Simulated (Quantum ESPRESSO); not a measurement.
# How biaxial strain moves the moments of SrMn2As2

How does biaxial strain change the magnetic state of SrMn2As2?

Method: PBE; plane waves with GBRV 1.5 PBE potentials, no spin-orbit coupling, in Quantum ESPRESSO 7.5.

Most raw output is cut from this account.

## Step 1: Set-up

Symmetry: P-3m1, No. 164, trigonal system. The conventional cell has a = 4.076 Å, b = 4.076 Å, c = 7.351 Å, α = 90.00°, β = 90.00°, γ = 120.00°. Nearest to Sr lie 6 As at 3.14 Å. Nearest to Mn lie 4 As at 2.43 to 2.48 Å. Nearest to As lie 4 Mn at 2.43 to 2.48 Å and 3 Sr at 3.14 Å. Farther neighbours are not listed.

The cell comes from Materials Project 2023-11-01, a database of computed structures, and need not be the stable phase.

## Step 2: Biaxial 0.96, ferro ++

Lengths in the Cartesian xy plane scale by the factor; z is kept. Atoms keep their fractional places. Seeded atoms are those given a starting moment.

pw.in reads:

```
&CONTROL
  calculation = 'scf'
  prefix = 'pwscf'
  outdir = './tmp'
  pseudo_dir = './pseudo'
  disk_io = 'nowf'
  tprnfor = .true.
  tstress = .true.
/
&SYSTEM
  ibrav = 0
  nat = 5
  ntyp = 3
  ecutwfc = 40
  ecutrho = 280
  nbnd = 38
  occupations = 'smearing'
  smearing = 'fd'
  degauss = 0.00367493
  nspin = 2
  starting_magnetization(1) = 0
  starting_magnetization(2) = 0.2333
  starting_magnetization(3) = 0
/
&ELECTRONS
  conv_thr = 1d-08
  electron_maxstep = 150
  mixing_beta = 0.3
/
ATOMIC_SPECIES
Sr     87.6200 sr_pbe_v1.uspp.F.UPF
Mn     54.9380 mn_pbe_v1.5.uspp.F.UPF
As     74.9216 as_pbe_v1.uspp.F.UPF
CELL_PARAMETERS bohr
   7.3949850975    0.0000000000    0.0000000000
  -3.6974925489    6.4042449551    0.0000000000
   0.0000000000    0.0000000000   13.8922592442
ATOMIC_POSITIONS crystal
Sr      0.0000000000    0.0000000000    0.0000000000
Mn      0.6666666700    0.3333333300    0.3876830000
Mn      0.3333333300    0.6666666700    0.6123170000
As      0.6666666700    0.3333333300    0.7179570000
As      0.3333333300    0.6666666700    0.2820430000
K_POINTS automatic
8 8 4 0 0 0
```

On the command line:

```
$ OMP_NUM_THREADS=1 mpirun -n 2 pw.x -nk 2 -in pw.in > pw.out
```

It took 54 s on 2 MPI ranks of AMD EPYC 9R45, shared host; peak memory 0.45 GiB; 1.8 min of CPU time.

Spin moment in the atom's sphere by atom:

```
atom  spin moment in the atom's sphere (μB)
 Sr1                                   0.00
 Mn2                                   2.42
 Mn3                                   2.42
 As4                                  -0.09
 As5                                  -0.09
```

Numbers from this step:

- smearing term TS: 0.03136 eV
- pressure: 5.012 GPa
- magnetization: 5.027 μB
- absolute magnetization: 5.627 μB
- final state: ferromagnetic

## Step 3: Biaxial 0.96, antiferro +-

Changes to pw.in since step 2:

```diff
@@ -12,6 +12,6 @@
   nat = 5
-  ntyp = 3
+  ntyp = 4
   ecutwfc = 40
   ecutrho = 280
-  nbnd = 38
+  nbnd = 34
   occupations = 'smearing'
@@ -22,3 +22,4 @@
   starting_magnetization(2) = 0.2333
-  starting_magnetization(3) = 0
+  starting_magnetization(3) = -0.2333
+  starting_magnetization(4) = 0
 /
@@ -31,3 +32,4 @@
 Sr     87.6200 sr_pbe_v1.uspp.F.UPF
-Mn     54.9380 mn_pbe_v1.5.uspp.F.UPF
+Mn1    54.9380 mn_pbe_v1.5.uspp.F.UPF
+Mn2    54.9380 mn_pbe_v1.5.uspp.F.UPF
 As     74.9216 as_pbe_v1.uspp.F.UPF
@@ -39,4 +41,4 @@
 Sr      0.0000000000    0.0000000000    0.0000000000
-Mn      0.6666666700    0.3333333300    0.3876830000
-Mn      0.3333333300    0.6666666700    0.6123170000
+Mn1     0.6666666700    0.3333333300    0.3876830000
+Mn2     0.3333333300    0.6666666700    0.6123170000
 As      0.6666666700    0.3333333300    0.7179570000
```

Elapsed: 54 s, on 2 MPI ranks; peak memory 0.45 GiB; 1.8 min of CPU time.

Spin moment in the atom's sphere by atom:

```
atom  spin moment in the atom's sphere (μB)
 Sr1                                   0.00
 Mn2                                   3.03
 Mn3                                  -3.03
 As4                                   0.02
 As5                                  -0.02
```

Read from the output:

| Quantity | Value |
| --- | --- |
| smearing term TS | 0.02830 eV |
| pressure | 9.648 GPa |
| magnetization | 0 μB |
| absolute magnetization | 7.039 μB |
| final state | antiferromagnetic |

## Step 4: Biaxial 0.96, no spin polarisation

pw.in reads:

```
&CONTROL
  calculation = 'scf'
  prefix = 'pwscf'
  outdir = './tmp'
  pseudo_dir = './pseudo'
  disk_io = 'nowf'
  tprnfor = .true.
  tstress = .true.
/
&SYSTEM
  ibrav = 0
  nat = 5
  ntyp = 3
  ecutwfc = 40
  ecutrho = 280
  nbnd = 34
  occupations = 'smearing'
  smearing = 'fd'
  degauss = 0.00367493
/
&ELECTRONS
  conv_thr = 1d-08
  electron_maxstep = 150
  mixing_beta = 0.3
/
ATOMIC_SPECIES
Sr     87.6200 sr_pbe_v1.uspp.F.UPF
Mn     54.9380 mn_pbe_v1.5.uspp.F.UPF
As     74.9216 as_pbe_v1.uspp.F.UPF
CELL_PARAMETERS bohr
   7.3949850975    0.0000000000    0.0000000000
  -3.6974925489    6.4042449551    0.0000000000
   0.0000000000    0.0000000000   13.8922592442
ATOMIC_POSITIONS crystal
Sr      0.0000000000    0.0000000000    0.0000000000
Mn      0.6666666700    0.3333333300    0.3876830000
Mn      0.3333333300    0.6666666700    0.6123170000
As      0.6666666700    0.3333333300    0.7179570000
As      0.3333333300    0.6666666700    0.2820430000
K_POINTS automatic
8 8 4 0 0 0
```

Wall time 28 s (2 MPI ranks); peak memory 0.37 GiB.

Read from the output:

```yaml
smearing_term_ts: 0.07735 eV
pressure: -1.197 GPa
final_state: non-magnetic (no spin polarisation)
```

## Step 5: Biaxial 1.04, ferro ++

Changes to pw.in since step 4:

```diff
@@ -15,3 +15,3 @@
   ecutrho = 280
-  nbnd = 34
+  nbnd = 38
   occupations = 'smearing'
@@ -19,2 +19,6 @@
   degauss = 0.00367493
+  nspin = 2
+  starting_magnetization(1) = 0
+  starting_magnetization(2) = 0.2333
+  starting_magnetization(3) = 0
 /
@@ -30,4 +34,4 @@
 CELL_PARAMETERS bohr
-   7.3949850975    0.0000000000    0.0000000000
-  -3.6974925489    6.4042449551    0.0000000000
+   8.0112338556    0.0000000000    0.0000000000
+  -4.0056169279    6.9379320347    0.0000000000
    0.0000000000    0.0000000000   13.8922592442
```

The job ended after 54 s (2 MPI ranks; peak memory 0.52 GiB; 1.8 min of CPU time).

This step gave:

| Property | Result |
| --- | --- |
| smearing term TS | 0.05114 eV |
| pressure | -2.808 GPa |
| magnetization | 6.738 μB |
| absolute magnetization | 7.328 μB |
| final state | ferromagnetic |
| largest moment | 3.117 μB |

## Step 6: A faulty input

As a test, an input with a fault in it is run.

Changes to pw.in since step 5:

```diff
@@ -11,3 +11,3 @@
   ibrav = 0
-  nat = 5
+  nat = 6
   ntyp = 3
@@ -26,3 +26,3 @@
   conv_thr = 1d-08
-  electron_maxstep = 150
+  electron_maxstep = 100
   mixing_beta = 0.3
@@ -33,6 +33,6 @@
 As     74.9216 as_pbe_v1.uspp.F.UPF
-CELL_PARAMETERS bohr
-   8.0112338556    0.0000000000    0.0000000000
-  -4.0056169279    6.9379320347    0.0000000000
-   0.0000000000    0.0000000000   13.8922592442
+CELL_PARAMETERS angstrom
+   4.0763099881    0.0000000000    0.0000000000
+  -2.0381549941    3.5301880034    0.0000000000
+   0.0000000000    0.0000000000    7.3514670000
 ATOMIC_POSITIONS crystal
```

Run time: 0.62 s. Hardware: 2 MPI ranks; peak memory 0.05 GiB.

The program refused the input before any cycle.

The program's message: “read_cards (6): wrong number of columns in ATOMIC_POSITIONS”

The fault put into the input: a wrong number of atoms.

## Step 7: The series

The runs not shown differ from these in the moved quantity alone.

States, by row:

```
biaxial       ferro ++       antiferro +-  no spin polarisation
   0.96  ferromagnetic  antiferromagnetic          non-magnetic
   0.98  ferromagnetic  antiferromagnetic          non-magnetic
      1  ferromagnetic  antiferromagnetic          non-magnetic
   1.02  ferromagnetic  antiferromagnetic          non-magnetic
   1.04  ferromagnetic  antiferromagnetic          non-magnetic
```

Table of largest site moment by biaxial:

```
biaxial (factor)  ferro ++ (μB)  antiferro +- (μB)
          0.9600           2.42               3.03
          0.9800           2.59               3.21
          1.0000           2.75               3.34
          1.0200           2.98               3.46
          1.0400           3.12               3.56
```

Energy less that of the parallel start against biaxial; values in meV a seeded atom:

```
biaxial (factor)  antiferro +-  no spin polarisation
          0.9600          -126                   422
          0.9800          -204                   500
          1.0000          -280                   584
          1.0200          -344                   681
          1.0400          -395                   789
```

Table of energy over the lowest by biaxial; values in meV an atom:

```
biaxial (factor)  ferro ++  antiferro +-  no spin polarisation
          0.9600       167           117                   336
          0.9800       143          61.4                   343
          1.0000       137          25.2                   371
          1.0200       143          5.27                   415
          1.0400       158             0                   473
```

## Step 8: Summary of results

* moment, parallel start: 2.42 to 3.12 μB
* states met from these starts: antiferromagnetic and ferromagnetic

The moment of the parallel start goes from 2.42 μB at 0.96 to 3.12 μB at 1.04. The net moment of the cell goes from 5.03 to 6.74 μB. The radius of the spheres follows the nearest distance, so part of the change of the site moments is the spheres'. The largest moment of the start antiferro +- lies between 3.03 and 3.56 μB. The start antiferro +- lies under the parallel one at every finished point, by 126 to 395 meV a seeded atom.

[Logs and program files are shortened in this print: banners, set-up blocks, solver, clock and traceback lines can be left out without a mark of their own.]

[Logs are printed without paths, hosts, clocks, repeated set-up lines and the standing remarks that a program may print on its own settings, such as how far it seeks lower states.]

[Hosts, paths, dates, database ids (printed as entryN), source tags and the programs' standing remarks are cut or masked in the printed files.]

[Where a cell is said to come from a database of computed structures, the database is the Materials Project.]
